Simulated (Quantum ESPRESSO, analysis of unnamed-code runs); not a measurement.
V_O in LaOF (P4/nmm): configuration coordinates (+1/0) (Quantum ESPRESSO). The cell holds 47 atoms: 16 La, 15 O and 16 F. Cell: a = 8.010 Å, b = 8.010 Å, c = 11.430 Å, α = 90.0°, β = 90.0°, γ = 90.0°. It derives from LaOF. Nearest the centre at fractional (0.500, 0.500, 0.750): La43 at 2.40 Å, La32 at 2.41 Å, La44 at 2.41 Å, La19 at 2.41 Å, O34 at 2.79 Å, O10 at 2.79 Å, O45 at 2.79 Å, O22 at 2.80 Å. The calculation used Quantum ESPRESSO plane-wave DFT, LDA, GBRV 1.5 LDA potentials; relaxation of all atoms of a defect supercell at fixed charge in a uniform background (and 2 further levels or steps) in Quantum ESPRESSO 7.5 and analysis of the unnamed code runs 0.2.0, with cutoff 612.256 eV, 197 bands, valence La: 11.0, F: 7.0, O: 6.0 e, potential kinds La: us, F: us, O: us, LDA form PZ81 in one of its runs. The ΔQ is 1.43 amu½ Å, the relaxation energy of charge plus 1 is 0.27 eV and the relaxation energy of charge 0 is 0.24 eV. The Huang–Rhys factor of charge 0 is 7.7. It took 12 runs, 48 min in all on 4 MPI ranks of Arm Neoverse V1, shared host (the runs of this entry). The change of charge moves the atoms by ΔQ = 1.43 amu½ Å, and the cell's lattice takes up 0.27 eV (charge +1) and 0.24 eV (charge 0). From the minimum of charge 0 to that of charge +1 the largest moves are 0.05 to 0.06 Å, by 4 F, 4 La and 4 O atoms at least, 2.4 to 4.9 Å from the defect's centre. The program's warnings: negative rho. These are differences at fixed charge from uncorrected cell energies; ions beyond the cell can't answer, so in an ionic host they are too small. No level is placed here, since that needs the host's edges and a correction. Limits: one start from small random displacements, which can miss a deeper distorted minimum; one cell of 47 atoms at the zone centre, images 8.0 Å apart; that one point can miss the host's band edges, so a level near an edge may be bound by the sampling alone; LDA makes the gap too small and tends to spread out bound carriers; no spin–orbit coupling, which matters for the heavy atoms here.

[Hosts, paths, dates, database ids (printed as entryN), source tags and the programs' standing remarks are cut or masked in the printed files.]
